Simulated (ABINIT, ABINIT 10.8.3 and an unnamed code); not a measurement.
**TePb (Fm-3m): Bethe-Salpeter spectra with ABINIT**

Aim: the absorption spectrum of TePb (Fm-3m) with electron-hole interaction, and what each part of the kernel does.

Main program and level: ABINIT 10.8.3 and the unnamed code; LDA and many-body steps on it, plane waves.

## 1. Set-up

Symmetry: Fm-3m, No. 225, cubic system. The conventional cell has a = 6.462 Å, b = 6.462 Å, c = 6.462 Å, α = 90.00°, β = 90.00°, γ = 90.00°. Nearest to Te lie 6 Pb at 3.23 Å. Nearest to Pb lie 6 Te at 3.23 Å. Farther neighbours and most contacts between anions are not listed.

The cell and positions come from the Crystallography Open Database and are kept as given unless a step says otherwise. Spin-orbit coupling is left out unless a step names it.

## 2. Empty states on the mesh, 4×4×4 mesh, 60 bands

This step: ABINIT 10.8.3; DFT, LDA, plane waves, norm-conserving pseudopotentials.

The sums over transitions need many empty states on a uniform mesh; this step solves for them.

Contents of run.abi:

```
acell 3*1.0 Angstrom
rprim 
  -0.000000000000 3.231000000000 3.231000000000
  3.231000000000 0.000000000000 3.231000000000
  3.231000000000 3.231000000000 0.000000000000
ntypat 2
znucl 52 82
natom 2
typat 1 2
xred 
  0.500000000000 0.500000000000 0.500000000000
  0.000000000000 0.000000000000 0.000000000000
pp_dirpath "pseudos"
pseudos "Te.upf, Pb.upf"
ecut 39
ngkpt 4 4 4
nshiftk 1
shiftk 0 0 0
kptopt 1
chksymbreak 0
iscf -2
irdden 1
istwfk *1
nband 60
nbdbuf 4
tolwfr 1e-09
nstep 60
prtvol 0
indata_prefix "in"
outdata_prefix "out"
tmpdata_prefix "tmp"
```

On the command line:

```
$ OMP_NUM_THREADS=1 mpirun -n 4 abinit run.abi > log
```

Numbers of over 12 decimals in the logs are rounded to 6 here.

The program printed:

```text
.Version 10.8.3 of ABINIT. v10.8.2 released Aug 2026.

 Symmetries : space group Fm -3 m (#225); Bravais cF (face-center cubic)
[... echo of the input left out ...]
== DATASET  1 ==================================================================
-   mpi_nproc: 4, omp_nthreads: 1 (-1 if OMP is not activated)

--- !DatasetInfo
iteration_state: {dtset: 1, }
dimensions: {natom: 2, nkpt: 8, mband: 60, nsppol: 1, nspinor: 1, nspden: 1, mpw: 5346, }
cutoff_energies: {ecut:  39.0, pawecutdg:  -1.0, }
[...]
1.04480    1.04480    1.06813    1.06813    1.14228    1.14228    1.14228    1.19187
   1.22053    1.22053    1.22053    1.22239    1.33275    1.39346    1.39346    1.41022
   1.41022    1.41023    1.41368    1.41368
 prteigrs : prtvol=0 or 1, do not print more k-points.

== END DATASET(S) ==============================================================
================================================================================

 -outvars: echo values of variables after computation  --------
            nband          60
             nkpt           8
          spgroup         225
 [... the other variables as echoed above ...]

 Calculation completed.
```

Elapsed: 21 s, on 4 MPI ranks of Intel Xeon Platinum 8488C (Sapphire Rapids), shared host; peak memory 0.35 GiB; 84 s of CPU time.

This step gave:

* gap: 0.6539 eV
* k of the valence top: 0.5, 0, 0
* k of the conduction bottom: 0.5, 0, 0
* least direct gap: 0.6539 eV
* k points computed: 8
* lowest point of the top converged band, above the valence top: 28.69 eV

On this mesh the gap is 0.654 eV.

The density comes from a self-consistent run that is not shown.

## 3. Screening, 4×4×4 mesh, 56 bands, screening to 98 eV

The RPA dielectric matrix is built and inverted for each q.

This step: RPA screening on LDA, plane waves, norm-conserving pseudopotentials.

run.abi, as its differences from that of step 2:

```diff
@@ -20,10 +20,11 @@
 chksymbreak 0
-iscf -2
-irdden 1
 istwfk *1
-nband 60
-nbdbuf 4
-tolwfr 1e-09
-nstep 60
-prtvol 0
+occopt 1
+irdwfk 1
+optdriver 3
+nband 56
+ecuteps 3.6
+inclvkb 2
+awtr 1
+symchi 1
 indata_prefix "in"
```

The program printed:

```text
.Version 10.8.3 of ABINIT. v10.8.2 released Aug 2026.

 Symmetries : space group Fm -3 m (#225); Bravais cF (face-center cubic)
[... echo of the input left out ...]
== DATASET  1 ==================================================================
-   mpi_nproc: 4, omp_nthreads: 1 (-1 if OMP is not activated)

--- !DatasetInfo
iteration_state: {dtset: 1, }
dimensions: {natom: 2, nkpt: 8, mband: 56, nsppol: 1, nspinor: 1, nspden: 1, mpw: 5346, }
cutoff_energies: {ecut:  39.0, pawecutdg:  -1.0, }
[...]
--------------------------------------------------------------------------------
[... chi0 elements left out ...]
 For q-point:  0.000010 0.000020 0.000030
  dielectric constant =  43.8042
  dielectric constant without local fields =  46.8428

  Average fulfillment of the sum rule on Im[epsilon] for q-point    1 :     30.41  [%]
[... wings left out ...]
  q-point number  2        q = ( 0.250000, 0.000000, 0.000000) [r.l.u.]
--------------------------------------------------------------------------------
[... chi0 elements left out ...]
  Average fulfillment of the sum rule on Im[epsilon] for q-point    2 :     43.82  [%]

 [... 6 further q-points ...]
```

Wall time 21 s (4 MPI ranks); peak memory 1 GiB.

Numbers from this step:

| Item | Value |
| --- | --- |
| ε∞ with local fields, on this mesh, along the program's q direction | 43.80 |
| the same without local fields | 46.84 |
| plasma frequency | 30.66 eV |
| plane waves in the screening matrix | 169 |

Local fields lower ε∞ by 6 %.

## 4. Self-energy, 4×4×4 mesh, 56 bands, screening to 98 eV

The self-energy is evaluated for the states that the input lists, and the levels follow from it, in one-shot runs by the linearised quasiparticle equation.

This step: G0W0 on LDA, plane waves, norm-conserving pseudopotentials.

run.abi, as its differences from that of step 3:

```diff
@@ -23,8 +23,17 @@
 irdwfk 1
-optdriver 3
+optdriver 4
 nband 56
+gwcalctyp 0
+ecutsigx 39
+symsigma 1
+nkptgw 2
+kptgw 
+  0.5000000000 0.0000000000 0.0000000000
+  0.0000000000 0.0000000000 0.0000000000
+bdgw 
+  21 26
+  21 26
 ecuteps 3.6
-inclvkb 2
-awtr 1
-symchi 1
+irdscr 1
+ppmodel 1
 indata_prefix "in"
```

The program printed:

```text
.Version 10.8.3 of ABINIT. v10.8.2 released Aug 2026.

 Symmetries : space group Fm -3 m (#225); Bravais cF (face-center cubic)
[... echo of the input left out ...]
== DATASET  1 ==================================================================
-   mpi_nproc: 4, omp_nthreads: 1 (-1 if OMP is not activated)

--- !DatasetInfo
iteration_state: {dtset: 1, }
dimensions: {natom: 2, nkpt: 8, mband: 56, nsppol: 1, nspinor: 1, nspden: 1, mpw: 5346, }
cutoff_energies: {ecut:  39.0, pawecutdg:  -1.0, }
[...]
Band     E0 <VxcDFT>   SigX SigC(E0)      Z dSigC/dE  Sig(E)    E-E0       E
[...]
25  10.857 -12.049  -7.144  -3.758   0.790  -0.265 -11.143   0.906  11.763
       26  10.857 -12.049  -7.144  -3.758   0.790  -0.265 -11.143   0.906  11.763

== END DATASET(S) ==============================================================
================================================================================

 -outvars: echo values of variables after computation  --------
           etotal      0.0000000000E+00
            nband          56
             nkpt           8
          spgroup         225
 [... the other variables as echoed above ...]

 Calculation completed.
```

It took 6.9 s on 4 MPI ranks; peak memory 1.1 GiB.

This step gave:

```yaml
g0w0_gap_on_the_points_computed: 0.7680 eV
starting_gap_on_the_mesh: 0.6539 eV
k_of_the_valence_top: 0.5, 0, 0
k_of_the_conduction_bottom: 0.5, 0, 0
least_direct_g0w0_gap_on_the_computed_points: 0.7680 eV
```

The gap on the mesh goes from 0.65 eV to 0.77 eV, a correction of +0.11 eV.

The gap opens by 0.114 eV; the next steps shift the empty bands rigidly by 0.114 eV.

## 5. Excitons

Optical absorption needs the electron-hole interaction, solved here in a basis of vertical transitions on the mesh.

This step: Bethe-Salpeter equation on LDA with a scissors shift, plane waves, norm-conserving pseudopotentials.

run.abi, as its differences from that of step 4:

```diff
@@ -23,17 +23,17 @@
 irdwfk 1
-optdriver 4
-nband 56
-gwcalctyp 0
-ecutsigx 39
-symsigma 1
-nkptgw 2
-kptgw 
-  0.5000000000 0.0000000000 0.0000000000
-  0.0000000000 0.0000000000 0.0000000000
-bdgw 
-  21 26
-  21 26
+optdriver 99
+bs_calctype 1
+mbpt_sciss 0.114 eV
+bs_loband 21
+nband 27
+bs_exchange_term 1
+bs_coulomb_term 11
+bs_coupling 0
+bs_algorithm 1
+bs_freq_mesh 0 7 0.05 eV
+zcut 0.15 eV
 ecuteps 3.6
+ecutwfn 19.5
+inclvkb 2
 irdscr 1
-ppmodel 1
 indata_prefix "in"
```

The program printed:

```text
.Version 10.8.3 of ABINIT. v10.8.2 released Aug 2026.

 Symmetries : space group Fm -3 m (#225); Bravais cF (face-center cubic)
[... echo of the input left out ...]
== DATASET  1 ==================================================================
-   mpi_nproc: 4, omp_nthreads: 1 (-1 if OMP is not activated)

--- !DatasetInfo
iteration_state: {dtset: 1, }
dimensions: {natom: 2, nkpt: 8, mband: 27, nsppol: 1, nspinor: 1, nspden: 1, mpw: 1893, }
cutoff_energies: {ecut:  19.5, pawecutdg:  -1.0, }
electrons: {nelect:   4.60000000E+01, charge:   0.00000000E+00, occopt:   1.00000000E+00, tsmear:   1.00000000E-02, }

 Exciton: Calculation of dielectric properties by solving the Bethe-Salpeter equation
 in frequency domain and reciprocal space on a transitions basis set.
 Based on a program developed by L. Reining, V. Olevano, F. Sottile,
 S. Albrecht, and G. Onida. Incorporated in ABINIT by M. Giantomassi.

.Using double precision arithmetic ; gwpc =  8

[... cell and pseudopotentials left out ...]
--------------------------------------------------------------------------------

 ==== K-mesh for the wavefunctions ====
 Number of points in the irreducible wedge :     8
[... list of points left out ...]
 Together with 48 symmetry operations and time-reversal symmetry
 yields    64 points in the full Brillouin Zone.

 ==== Q-mesh for the screening function ====
 Number of points in the irreducible wedge :     8
[... list of points left out ...]
 Together with 48 symmetry operations and time-reversal symmetry
 yields    64 points in the full Brillouin Zone.

 vcoul_init : cutoff-mode = AUXILIARY_FUNCTION
 q-points for optical limit:   1
     1)      0.000010    0.000020    0.000030
 setmesh: FFT mesh size selected  =    25x   25x   25
          total number of points  =        15625

 ==== Fundamental parameters for the solution of the Bethe-Salpeter equation: ====
 Algorithm: Direct diagonalization.
 Dimension of the v, W matrices,  npweps  = 169
 Cutoff for the wavefunctions,    npwwfn  = 1893
 Number of k-points in the IBZ,   nkibz   = 8
 Highest empty band included,     nband   = 27
 === Spin UP ===
 Number of resonant transitions          768
 Lowest occupied state                   21
 Highest occupied state                  23
 Lowest unoccupied state                 24
 Highest unoccupied state                27
 Minimum frequency [eV]           Emin    =   0.00
 Maximum frequency [eV]           Emax    =   7.00
 Frequency step [eV]              dE      =   0.05
 Lorentzian broadening [eV]       eta     =   0.15
 RPA L0 with KS energies and KS wavefunctions
 Scissors operator energy [eV] =          0.11
 Local fields effects (v term) included
 Excitonic effects (W term) included
 Full W_GG' included
 W is read from an external SCR file
 Resonant-only calculation (Hermitian case)

 Calculating epsilon_Macro(q-->0,w), along the following directions:
 q = (  1.122084  0.000000  0.000000) [r.l.u.]
 q = (  0.000000  1.122084  0.000000) [r.l.u.]
 q = (  0.000000  0.000000  1.122084) [r.l.u.]
 q = (  0.000000  0.971753  0.971753) [r.l.u.]
 q = (  0.971753  0.000000  0.971753) [r.l.u.]
 q = (  0.971753  0.971753  0.000000) [r.l.u.]
 Number of electrons calculated from density =   45.8246; Expected =   46.0000
 average of density, n =  0.100661
 r_s =    1.3336
 omega_plasma =   30.6046 [eV]

. Writing resonant excitonic Hamiltonian on file out_BSR; file size=   0.00 [Gb].
 Direct diagonalization of the resonant excitonic Hamiltonian, Matrix size= 768
. Using LAPACK sequential version.
 Excitonic eigenvalues in eV up to n=   32
   0.73013   0.73538   0.73539   0.73833   1.29195   1.29753   1.29759   1.30321
   1.30321   1.30492   1.30983   1.30983   1.54253   1.54799   1.54805   1.55504
   1.55505   1.55781   1.55995   1.55996   1.99756   1.99845   2.00083   2.00295
   2.00358   2.00476   2.13114   2.13193   2.13214   2.13375   2.13390   2.13539

 First excitonic eigenvalue=    0.73 [eV]
 Last  excitonic eigenvalue=   11.35 [eV]

 GW  direct gap       0.77  0.00 [eV]
 EXC direct gap       0.73  0.00 [eV]
 EXC binding energy   0.04  0.00 [eV]

 Excitonic eigenvalues up to the GW energy gap [eV]
  1 (  0.73  0.00)
  2 (  0.74  0.00)
  3 (  0.74  0.00)
  4 (  0.74  0.00)

 Macroscopic dielectric function:
 omega [eV] <KS_RPA_nlf>  <GW_RPA_nlf>  <BSE>
   0.0000  45.5213   0.0000  42.2909   0.0000  45.1174   0.0000
   0.0500  45.5825   0.4129  42.3371   0.3014  45.1737   0.3709
   0.1000  45.7673   0.8397  42.4768   0.6101  45.3437   0.7521
   0.1500  46.0799   1.2961  42.7125   0.9343  45.6310   1.1546
   0.2000  46.5268   1.8013  43.0488   1.2832  46.0415   1.5920
   0.2500  47.1172   2.3811  43.4922   1.6686  46.5838   2.0810
   0.3000  47.8612   3.0721  44.0514   2.1062  47.2689   2.6446
   0.3500  48.7664   3.9293  44.7370   2.6176  48.1100   3.3157
   0.4000  49.8272   5.0371  45.5609   3.2346  49.1203   4.1427
   0.4500  50.9964   6.5238  46.5336   4.0050  50.3064   5.2003

 Writing KS-RPA macroscopic dielectric function without local fields to file: out_RPA_NLF_MDF
 Writing GW-RPA macroscopic dielectric function without local fields to file: out_GW_NLF_MDF
 Writing EXC Macroscopic dielectric function to file: out_EXC_MDF

== END DATASET(S) ==============================================================
================================================================================

 -outvars: echo values of variables after computation  --------
           etotal      0.0000000000E+00
            nband          27
             nkpt           8
          spgroup         225
 [... the other variables as echoed above ...]

 Calculation completed.
```

Elapsed: 14 s, on 4 MPI ranks; peak memory 0.45 GiB; 57 s of CPU time.

This step gave:

- direct gap of the transition levels: 0.7680 eV
- transitions in the window: 768
- first strong exciton (over a fiftieth of the strongest listed): 0.7354 eV
- lowest state: 0.7301 eV
- binding of the lowest state below the direct gap: 0.03787 eV
- Coulomb term of one mesh cell: 0.05733 eV

The binding is 0.66 times the screened Coulomb term of one mesh cell (0.06 eV), so it is not shown settled.

The lowest state lies at 0.730 eV, 0.038 eV under the direct gap.

Lines within 3 meV are set at the lowest of them, and the highest group, which the list may cut short, is left out. Lines of the exciton spectrum (strongest = 100):

```csv
position (eV),lines merged,"oscillator strength, relative"
0.730,1,0.6
0.735,3,41
1.292,1,76
1.298,2,100
1.303,3,43
1.310,2,4.0
1.542,1,44
1.548,2,76
```

Mean over the three Cartesian directions of q; broadening 0.15 eV; transition window only. Limits: finite bands, cutoff and mesh; no spin-orbit coupling; exciton not shown settled in the k mesh. ε₂ against photon energy; read off at these points:

| photon energy (eV) | BSE | no electron-hole interaction | Kohn-Sham, no shift |
| --- | --- | --- | --- |
| 0.00 | 0 | 0 | 0 |
| 0.20 | 1.59 | 1.28 | 1.80 |
| 0.40 | 4.14 | 3.23 | 5.04 |
| 0.60 | 11.1 | 8.18 | 14.3 |
| 0.80 | 18.9 | 16.8 | 14.6 |
| 1.00 | 21.2 | 16.2 | 24.3 |
| 1.20 | 58.9 | 38.8 | 70.9 |
| 1.25 | 75.2 | 52.2 | 77.4 |
| 1.30 | 84.2 | 67.4 | 72.7 |
| 1.35 | 80.7 | 76.9 | 65.1 |
| 1.40 | 72.2 | 74.9 | 61.5 |
| 1.60 | 56.7 | 60.3 | 42.8 |
| 1.80 | 34.6 | 34.3 | 38.5 |
| 2.00 | 58.7 | 52.4 | 61.1 |
| 2.05 | 59.6 | 59.6 | 58.5 |
| 2.10 | 57.6 | 61.4 | 53.3 |
| 2.20 | 48.5 | 55.0 | 41.0 |
| 2.40 | 33.8 | 37.9 | 36.1 |
| 2.60 | 22.9 | 29.1 | 27.0 |
| 2.80 | 19.4 | 26.7 | 20.7 |
| 3.00 | 11.9 | 15.5 | 12.5 |
| 3.20 | 10.1 | 12.5 | 11.1 |
| 3.40 | 6.16 | 8.91 | 7.25 |
| 3.60 | 6.48 | 7.91 | 8.20 |
| 3.80 | 4.72 | 6.17 | 4.62 |
| 4.00 | 3.53 | 4.59 | 3.83 |
| 4.20 | 1.93 | 2.78 | 1.95 |
| 4.40 | 1.29 | 1.63 | 1.37 |
| 4.60 | 1.08 | 1.28 | 1.20 |
| 4.80 | 1.08 | 1.22 | 1.31 |
| 5.00 | 1.42 | 1.52 | 2.08 |
| 5.20 | 2.85 | 2.86 | 4.63 |
| 5.40 | 3.63 | 4.94 | 3.76 |
| 5.60 | 3.20 | 3.49 | 2.73 |
| 5.80 | 2.18 | 2.13 | 1.92 |
| 6.00 | 2.57 | 2.22 | 3.39 |
| 6.20 | 5.15 | 4.74 | 5.54 |
| 6.40 | 3.67 | 4.51 | 3.09 |
| 6.60 | 2.92 | 3.01 | 3.59 |
| 6.80 | 2.80 | 3.25 | 2.66 |

## 6. Triplet (no exchange term)

run.abi, as its differences from that of step 5:

```diff
@@ -27,4 +27,4 @@
 bs_loband 21
-nband 27
-bs_exchange_term 1
+nband 26
+bs_exchange_term 0
 bs_coulomb_term 11
@@ -32,3 +32,3 @@
 bs_algorithm 1
-bs_freq_mesh 0 7 0.05 eV
+bs_freq_mesh 0 5 0.05 eV
 zcut 0.15 eV
```

The program printed:

```text
.Version 10.8.3 of ABINIT. v10.8.2 released Aug 2026.

 Symmetries : space group Fm -3 m (#225); Bravais cF (face-center cubic)
[... echo of the input left out ...]
== DATASET  1 ==================================================================
-   mpi_nproc: 4, omp_nthreads: 1 (-1 if OMP is not activated)

--- !DatasetInfo
iteration_state: {dtset: 1, }
dimensions: {natom: 2, nkpt: 8, mband: 26, nsppol: 1, nspinor: 1, nspden: 1, mpw: 1893, }
cutoff_energies: {ecut:  19.5, pawecutdg:  -1.0, }
electrons: {nelect:   4.60000000E+01, charge:   0.00000000E+00, occopt:   1.00000000E+00, tsmear:   1.00000000E-02, }

 Exciton: Calculation of dielectric properties by solving the Bethe-Salpeter equation
 in frequency domain and reciprocal space on a transitions basis set.
 Based on a program developed by L. Reining, V. Olevano, F. Sottile,
 S. Albrecht, and G. Onida. Incorporated in ABINIT by M. Giantomassi.

.Using double precision arithmetic ; gwpc =  8

[... cell and pseudopotentials left out ...]
--------------------------------------------------------------------------------

 ==== K-mesh for the wavefunctions ====
 Number of points in the irreducible wedge :     8
[... list of points left out ...]
 Together with 48 symmetry operations and time-reversal symmetry
 yields    64 points in the full Brillouin Zone.

 ==== Q-mesh for the screening function ====
 Number of points in the irreducible wedge :     8
[... list of points left out ...]
 Together with 48 symmetry operations and time-reversal symmetry
 yields    64 points in the full Brillouin Zone.

 vcoul_init : cutoff-mode = AUXILIARY_FUNCTION
 q-points for optical limit:   1
     1)      0.000010    0.000020    0.000030
 setmesh: FFT mesh size selected  =    25x   25x   25
[...]
Number of electrons calculated from density =   45.8246; Expected =   46.0000
 average of density, n =  0.100661
 r_s =    1.3336
 omega_plasma =   30.6046 [eV]

. Writing resonant excitonic Hamiltonian on file out_BSR; file size=   0.00 [Gb].
 Direct diagonalization of the resonant excitonic Hamiltonian, Matrix size= 576
. Using LAPACK sequential version.
 Excitonic eigenvalues in eV up to n=   32
   0.70813   0.70827   0.71184   0.71453   1.27397   1.28190   1.28205   1.30057
   1.30058   1.30309   1.30916   1.30916   1.52865   1.53507   1.53517   1.55262
   1.55263   1.55487   1.55915   1.55916   1.98074   1.98304   1.99006   1.99805
   1.99933   2.00171   2.10710   2.10983   2.11765   2.12536   2.12560   2.12866

 First excitonic eigenvalue=    0.71 [eV]
 Last  excitonic eigenvalue=    9.95 [eV]

 GW  direct gap       0.77  0.00 [eV]
 EXC direct gap       0.71  0.00 [eV]
 EXC binding energy   0.06  0.00 [eV]

 Excitonic eigenvalues up to the GW energy gap [eV]
  1 (  0.71  0.00)
  2 (  0.71  0.00)
  3 (  0.71  0.00)
  4 (  0.71  0.00)

 Macroscopic dielectric function:
 omega [eV] <KS_RPA_nlf>  <GW_RPA_nlf>  <BSE>
   0.0000  45.0951   0.0000  41.8714   0.0000  46.2006   0.0000
   0.0500  45.1563   0.4128  41.9176   0.3012  46.2614   0.4029
   0.1000  45.3410   0.8395  42.0572   0.6099  46.4448   0.8177
[...]
0.4000  49.3997   5.0361  45.1401   3.2336  50.5168   4.6184
   0.4500  50.5685   6.5227  46.1125   4.0039  51.7769   5.8532

 Writing KS-RPA macroscopic dielectric function without local fields to file: out_RPA_NLF_MDF
 Writing GW-RPA macroscopic dielectric function without local fields to file: out_GW_NLF_MDF
 Writing EXC Macroscopic dielectric function to file: out_EXC_MDF

== END DATASET(S) ==============================================================
================================================================================

 -outvars: echo values of variables after computation  --------
           etotal      0.0000000000E+00
            nband          26
             nkpt           8
          spgroup         225
 [... the other variables as echoed above ...]

 Calculation completed.
```

Run time: 9.5 s. Hardware: 4 MPI ranks; peak memory 0.45 GiB.

The lowest triplet lies at 0.708 eV; without spin-orbit coupling triplets are dark, so no spectrum is read.

[end of part 1 of 3]

[Paths, hosts, dates, memory and timing lines, banners, echoed tables and standing remarks are left out of the program output.]

[Logs are printed without paths, hosts, clocks, repeated set-up lines and the standing remarks that a program may print on its own settings, such as how far it seeks lower states.]

[Runs of the session that timed out or met a known fault of the program may be left out.]

[Hosts, paths, dates, database ids (printed as entryN), source tags and the programs' standing remarks are cut or masked in the printed files.]

[G0W0 gaps are taken among the corrected bands and points alone; a level outside them can change the order at an edge.]

[Where the unnamed code stands beside ABINIT at settings called matched, ABINIT's density can come from a denser mesh and the files from another edition; pairs whose starting gaps differed by over 0.03 eV were left out, so agreement reads better than it is.]
